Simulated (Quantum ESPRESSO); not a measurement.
## LiCl: band edges, effective masses and transport

How do electrons and holes move in LiCl? Find the band edges, their curvature and the transport coefficients against doping.

Calculated with Quantum ESPRESSO 7.5; DFT LDA, scalar-relativistic, plane waves, PseudoDojo stringent norm-conserving pseudopotentials.

### Step 1. Set-up

The structure is hexagonal, space group P6_3mc (No. 186). Conventional cell: a = 3.925 Å, b = 3.925 Å, c = 6.357 Å, α = 90.00°, β = 90.00°, γ = 120.00°. Nearest to Li lie 4 Cl at 2.40 Å. Nearest to Cl lie 4 Li at 2.40 Å. Farther neighbours and most contacts between anions are not listed.

### Step 2. A first look on a coarse mesh

A cheap first run: it tells metal from semiconductor and sets the mesh and the occupations of what follows.

The input, probe.in:

```
 &control
    calculation='scf',
    prefix='x',
    outdir='./tmp',
    pseudo_dir='./pseudo',
    tprnfor=.true.,
    tstress=.true.,
    verbosity='high',
 /
 &system
    ibrav=0,
    nat=4,
    ntyp=2,
    ecutwfc=96.0,
    occupations='smearing',
    smearing='gaussian',
    degauss=0.01,
 /
 &electrons
    conv_thr=1.0d-07,
    mixing_beta=0.7,
    electron_maxstep=100,
 /
ATOMIC_SPECIES
 Li      6.9400  Li.upf
 Cl     35.4500  Cl.upf
CELL_PARAMETERS angstrom
     3.924882208    0.000000000    0.000000000
    -1.962441104    3.399047699    0.000000000
     0.000000000    0.000000000    6.357161000
ATOMIC_POSITIONS crystal
 Li     0.666666667   0.333333333   0.876017000
 Li     0.333333333   0.666666667   0.376017000
 Cl     0.666666667   0.333333333   0.498984000
 Cl     0.333333333   0.666666667   0.998984000
K_POINTS automatic
 6 6 4 0 0 0
```

Launch:

```console
> OMP_NUM_THREADS=1 mpirun -n 4 pw.x -nk 4 -in probe.in > probe.out
```

What it wrote:

```text
Program PWSCF v.7.5

     This program is part of the open-source Quantum ESPRESSO suite
     for quantum simulation of materials; please cite
         "P. Giannozzi et al., J. Phys.:Condens. Matter 21 395502 (2009);
         "P. Giannozzi et al., J. Phys.:Condens. Matter 29 465901 (2017);
         "P. Giannozzi et al., J. Chem. Phys. 152 154105 (2020);
     in publications or presentations arising from this work. More details at

     Message from routine setup:
     using ibrav=0 with symmetry is DISCOURAGED, use correct ibrav instead

     G-vector sticks info
     --------------------
     sticks:   dense  smooth     PW     G-vecs:    dense   smooth      PW
     Sum        1459    1459    421                72549    72549   10947

     Using Slab Decomposition

     bravais-lattice index     =            0
     lattice parameter (alat)  =       7.4170  a.u.
     unit-cell volume          =     572.3263 (a.u.)^3
     number of atoms/cell      =            4
     number of atomic types    =            2
     number of electrons       =        20.00
     number of Kohn-Sham states=           14
     kinetic-energy cutoff     =      96.0000  Ry
     charge density cutoff     =     384.0000  Ry
     scf convergence threshold =      1.0E-07
     mixing beta               =       0.7000
     number of iterations used =            8  plain     mixing
     Exchange-correlation= SLA  PW   NOGX NOGC
                           (   1   4   0   0   0   0   0)

     celldm(1)=   7.416952  celldm(2)=   0.000000  celldm(3)=   0.000000
     celldm(4)=   0.000000  celldm(5)=   0.000000  celldm(6)=   0.000000

     crystal axes: (cart. coord. in units of alat)
               a(1) = (   1.000000   0.000000   0.000000 )
               a(2) = (  -0.500000   0.866025   0.000000 )
               a(3) = (   0.000000   0.000000   1.619707 )

     reciprocal axes: (cart. coord. in units 2 pi/alat)
               b(1) = (  1.000000  0.577350 -0.000000 )
               b(2) = (  0.000000  1.154701  0.000000 )
               b(3) = (  0.000000 -0.000000  0.617395 )

     PseudoPot. # 1 for Li read from file:
     ./pseudo/Li.upf
     Pseudo is Norm-conserving, Zval =  3.0
     Using radial grid of 1944 points,  4 beta functions with:
                l(1) =   0
                l(2) =   0
                l(3) =   1
                l(4) =   1

     PseudoPot. # 2 for Cl read from file:
     ./pseudo/Cl.upf
     Pseudo is Norm-conserving + core correction, Zval =  7.0
     Using radial grid of 1016 points,  6 beta functions with:
                l(1) =   0
                l(2) =   0
                l(3) =   1
                l(4) =   1
                l(5) =   2
                l(6) =   2

     atomic species   valence    mass     pseudopotential
     Li                3.00     6.94000     Li( 1.00)
     Cl                7.00    35.45000     Cl( 1.00)

     12 Sym. Ops. (no inversion) found ( 6 have fractional translation)

                                    s                        frac. trans.

      isym =  1     identity

 cryst.   s( 1) = (     1          0          0      )
                  (     0          1          0      )
                  (     0          0          1      )

 cart.    s( 1) = (  1.0000000  0.0000000  0.0000000 )
                  (  0.0000000  1.0000000  0.0000000 )
                  (  0.0000000  0.0000000  1.0000000 )

      isym =  2     180 deg rotation - cart. axis [0,0,1]

 cryst.   s( 2) = (    -1          0          0      )    f =(  0.0000000 )
                  (     0         -1          0      )       (  0.0000000 )
                  (     0          0          1      )       (  0.5000000 )

 cart.    s( 2) = ( -1.0000000  0.0000000  0.0000000 )    f =(  0.0000000 )
                  (  0.0000000 -1.0000000  0.0000000 )       (  0.0000000 )
                  (  0.0000000  0.0000000  1.0000000 )       (  0.8098537 )

      isym =  3      60 deg rotation - cryst. axis [0,0,1]

 cryst.   s( 3) = (     1          1          0      )    f =( -0.0000000 )
                  (    -1          0          0      )       (  0.0000000 )
                  (     0          0          1      )       (  0.5000000 )

 cart.    s( 3) = (  0.5000000 -0.8660254  0.0000000 )    f =( -0.0000000 )
                  (  0.8660254  0.5000000  0.0000000 )       (  0.0000000 )
                  (  0.0000000  0.0000000  1.0000000 )       (  0.8098537 )

      isym =  4      60 deg rotation - cryst. axis [0,0,-1]

 cryst.   s( 4) = (     0         -1          0      )    f =( -0.0000000 )
                  (     1          1          0      )       (  0.0000000 )
                  (     0          0          1      )       (  0.5000000 )

 cart.    s( 4) = (  0.5000000  0.8660254  0.0000000 )    f =( -0.0000000 )
                  ( -0.8660254  0.5000000  0.0000000 )       (  0.0000000 )
                  (  0.0000000  0.0000000  1.0000000 )       (  0.8098537 )

      isym =  5     120 deg rotation - cryst. axis [0,0,1]

 cryst.   s( 5) = (     0          1          0      )
                  (    -1         -1          0      )
                  (     0          0          1      )

 cart.    s( 5) = ( -0.5000000 -0.8660254  0.0000000 )
                  (  0.8660254 -0.5000000  0.0000000 )
                  (  0.0000000  0.0000000  1.0000000 )

      isym =  6     120 deg rotation - cryst. axis [0,0,-1]

 cryst.   s( 6) = (    -1         -1          0      )
                  (     1          0          0      )
                  (     0          0          1      )

 cart.    s( 6) = ( -0.5000000  0.8660254  0.0000000 )
                  ( -0.8660254 -0.5000000  0.0000000 )
                  (  0.0000000  0.0000000  1.0000000 )

      isym =  7     inv. 180 deg rotation - cart. axis [0,1,0]

 cryst.   s( 7) = (     1          0          0      )    f =( -0.0000000 )
                  (    -1         -1          0      )       (  0.0000000 )
                  (     0          0          1      )       (  0.5000000 )

 cart.    s( 7) = (  1.0000000  0.0000000  0.0000000 )    f =( -0.0000000 )
                  (  0.0000000 -1.0000000  0.0000000 )       (  0.0000000 )
                  (  0.0000000  0.0000000  1.0000000 )       (  0.8098537 )

      isym =  8     inv. 180 deg rotation - cart. axis [1,0,0]

 cryst.   s( 8) = (    -1          0          0      )
                  (     1          1          0      )
                  (     0          0          1      )

 cart.    s( 8) = ( -1.0000000  0.0000000  0.0000000 )
                  (  0.0000000  1.0000000  0.0000000 )
[...]
occupation numbers
[...]
k = 0.0000-0.5774 0.0000 (  9052 PWs)   bands (ev):

[...]
occupation numbers
[...]
k = 0.0000-0.5774 0.1543 (  9084 PWs)   bands (ev):

[...]
occupation numbers
[...]
k = 0.0000-0.5774-0.3087 (  9048 PWs)   bands (ev):

[...]
occupation numbers
[...]
k = 0.1667 0.2887 0.0000 (  9103 PWs)   bands (ev):

[...]
occupation numbers
[...]
k = 0.1667 0.2887 0.1543 (  9104 PWs)   bands (ev):

[...]
occupation numbers
[...]
k = 0.1667 0.2887-0.3087 (  9116 PWs)   bands (ev):

[...]
occupation numbers
[...]
k = 0.1667 0.4811 0.0000 (  9088 PWs)   bands (ev):

[...]
occupation numbers
[...]
k = 0.1667 0.4811 0.1543 (  9083 PWs)   bands (ev):

[...]
occupation numbers
[...]
k = 0.1667 0.4811-0.3087 (  9070 PWs)   bands (ev):

   -42.5984 -42.5984 -12.9989 -12.9989  -2.3823  -2.3823  -1.6380  -1.6380
[...]
occupation numbers
     1.0000   1.0000   1.0000   1.0000   1.0000   1.0000   1.0000   1.0000
[...]
k = 0.3333 0.5774 0.0000 (  9042 PWs)   bands (ev):

   -42.5983 -42.5983 -12.9750 -12.9750  -2.4669  -1.8987  -1.8987  -1.6564
[...]
occupation numbers
     1.0000   1.0000   1.0000   1.0000   1.0000   1.0000   1.0000   1.0000
     1.0000   1.0000   0.0000   0.0000   0.0000   0.0000

          k = 0.3333 0.5774 0.1543 (  9027 PWs)   bands (ev):

   -42.5983 -42.5983 -12.9752 -12.9752  -2.3644  -2.0716  -2.0716  -1.7949
    -1.2724  -1.2724   7.0010   8.1033   8.1033   8.2152

     occupation numbers
     1.0000   1.0000   1.0000   1.0000   1.0000   1.0000   1.0000   1.0000
     1.0000   1.0000   0.0000   0.0000   0.0000   0.0000

          k = 0.3333 0.5774-0.3087 (  9030 PWs)   bands (ev):

   -42.5983 -42.5983 -12.9753 -12.9753  -2.1780  -2.1780  -2.0972  -2.0972
    -1.1145  -1.1145   7.6283   7.6283   7.7476   7.7476

     occupation numbers
     1.0000   1.0000   1.0000   1.0000   1.0000   1.0000   1.0000   1.0000
     1.0000   1.0000   0.0000   0.0000   0.0000   0.0000

     the Fermi energy is     3.9364 ev

!    total energy              =     -94.99457179 Ry
     estimated scf accuracy    <          2.9E-09 Ry
     smearing contrib. (-TS)   =      -0.00000000 Ry
     internal energy E=F+TS    =     -94.99457179 Ry

     The total energy is F=E-TS. E is the sum of the following terms:
     one-electron contribution =     -33.30298808 Ry
     hartree contribution      =      20.00211561 Ry
     xc contribution           =     -24.48057093 Ry
     ewald contribution        =     -57.21312839 Ry

     convergence has been achieved in   6 iterations

     Forces acting on atoms (cartesian axes, Ry/au):

     atom    1 type  1   force =     0.00000000    0.00000000    0.00060739
     atom    2 type  1   force =     0.00000000    0.00000000    0.00060739
     atom    3 type  2   force =     0.00000000    0.00000000   -0.00060739
     atom    4 type  2   force =     0.00000000    0.00000000   -0.00060739
     The non-local contrib.  to forces
     atom    1 type  1   force =     0.00000000   -0.00000000    0.00055558
     atom    2 type  1   force =     0.00000000    0.00000000    0.00055558
     atom    3 type  2   force =     0.00000000    0.00000000   -0.00124094
     atom    4 type  2   force =    -0.00000000   -0.00000000   -0.00124094
     The ionic contribution  to forces
     atom    1 type  1   force =    -0.00000001    0.00000000   -0.01150697
     atom    2 type  1   force =     0.00000001   -0.00000000   -0.01150697
     atom    3 type  2   force =    -0.00000001    0.00000000    0.01150697
     atom    4 type  2   force =     0.00000001   -0.00000000    0.01150697
     The local contribution  to forces
     atom    1 type  1   force =    -0.00000005    0.00000003    0.01155771
     atom    2 type  1   force =     0.00000016   -0.00000009    0.01155772
     atom    3 type  2   force =    -0.00000002    0.00000001   -0.01094380
     atom    4 type  2   force =     0.00000005   -0.00000003   -0.01094381
     The core correction contribution to forces
[...]
The Hubbard contrib.    to forces
     atom    1 type  1   force =     0.00000000    0.00000000    0.00000000
     atom    2 type  1   force =     0.00000000    0.00000000    0.00000000
     atom    3 type  2   force =     0.00000000    0.00000000    0.00000000
     atom    4 type  2   force =     0.00000000    0.00000000    0.00000000
     The SCF correction term to forces
     atom    1 type  1   force =    -0.00000000    0.00000000    0.00000112
     atom    2 type  1   force =     0.00000000   -0.00000000    0.00000112
     atom    3 type  2   force =    -0.00000000    0.00000000    0.00000652
     atom    4 type  2   force =     0.00000000   -0.00000000    0.00000652

     Total force =     0.001215     Total SCF correction =     0.000009

     Computing stress (Cartesian axis) and pressure

          total   stress  (Ry/bohr**3)                   (kbar)     P=      -27.31
  -0.00018188  -0.00000000   0.00000000          -26.76       -0.00        0.00
   0.00000000  -0.00018188   0.00000000            0.00      -26.76        0.00
   0.00000000   0.00000000  -0.00019318            0.00        0.00      -28.42

     kinetic stress (kbar)   7642.67     -0.00      0.00
                               -0.00   7642.67      0.00
                                0.00      0.00   7641.09

     local   stress (kbar)  -3320.26     -0.00     -0.00
                               -0.00  -3320.26      0.00
                               -0.00      0.00  -3640.17

     nonloc. stress (kbar)    643.83      0.00      0.00
                                0.00    643.83     -0.00
                                0.00     -0.00    643.39

     hartree stress (kbar)   1669.41     -0.00     -0.00
                               -0.00   1669.41      0.00
                               -0.00      0.00   1802.33

     exc-cor stress (kbar)      2.18      0.00      0.00
                                0.00      2.18      0.00
                                0.00      0.00      2.18

     corecor stress (kbar)  -1700.32     -0.00     -0.00
                               -0.00  -1700.32      0.00
                               -0.00      0.00  -1700.28

     ewald   stress (kbar)  -4964.26      0.00      0.00
                                0.00  -4964.26     -0.00
                                0.00     -0.00  -4776.97

     hubbard stress (kbar)      0.00      0.00      0.00
                                0.00      0.00      0.00
                                0.00      0.00      0.00

     DFT-D   stress (kbar)      0.00      0.00      0.00
[...]
XDM     stress (kbar)      0.00      0.00      0.00
[...]
dft-nl  stress (kbar)      0.00      0.00      0.00
                                0.00      0.00      0.00
                                0.00      0.00      0.00

     TS-vdW  stress (kbar)      0.00      0.00      0.00
                                0.00      0.00      0.00
                                0.00      0.00      0.00

     MDB     stress (kbar)      0.00      0.00      0.00
                                0.00      0.00      0.00
                                0.00      0.00      0.00

     3D-RISM stress (kbar)      0.00      0.00      0.00
                                0.00      0.00      0.00
                                0.00      0.00      0.00

     Writing all to output data dir ./tmp/x.save/ :
     XML data file, charge density, pseudopotentials, collected wavefunctions

   JOB DONE.
```

Run time: 17 s. Hardware: 4 MPI ranks of Arm Neoverse N1, shared host; peak memory 0.12 GiB; 68 s of CPU time.

This step gave:

* free energy: -1292.4670 eV
* energy per atom: -323.1167 eV
* volume per atom: 21.20 Å³
* pressure: -2.731 GPa
* gap on the ground-state mesh: 5.518 eV

The cell starts stretched (-2.7 GPa), and the mesh shows a gap of 5.52 eV.

[end of part 1 of 5]

[Launcher and loader lines and one remark on files are left out of these logs.]

[Logs are printed without paths, hosts, clocks, repeated set-up lines and the standing remarks that a program may print on its own settings, such as how far it seeks lower states.]

[Hosts, paths, dates, database ids (printed as entryN), source tags and the programs' standing remarks are cut or masked in the printed files.]
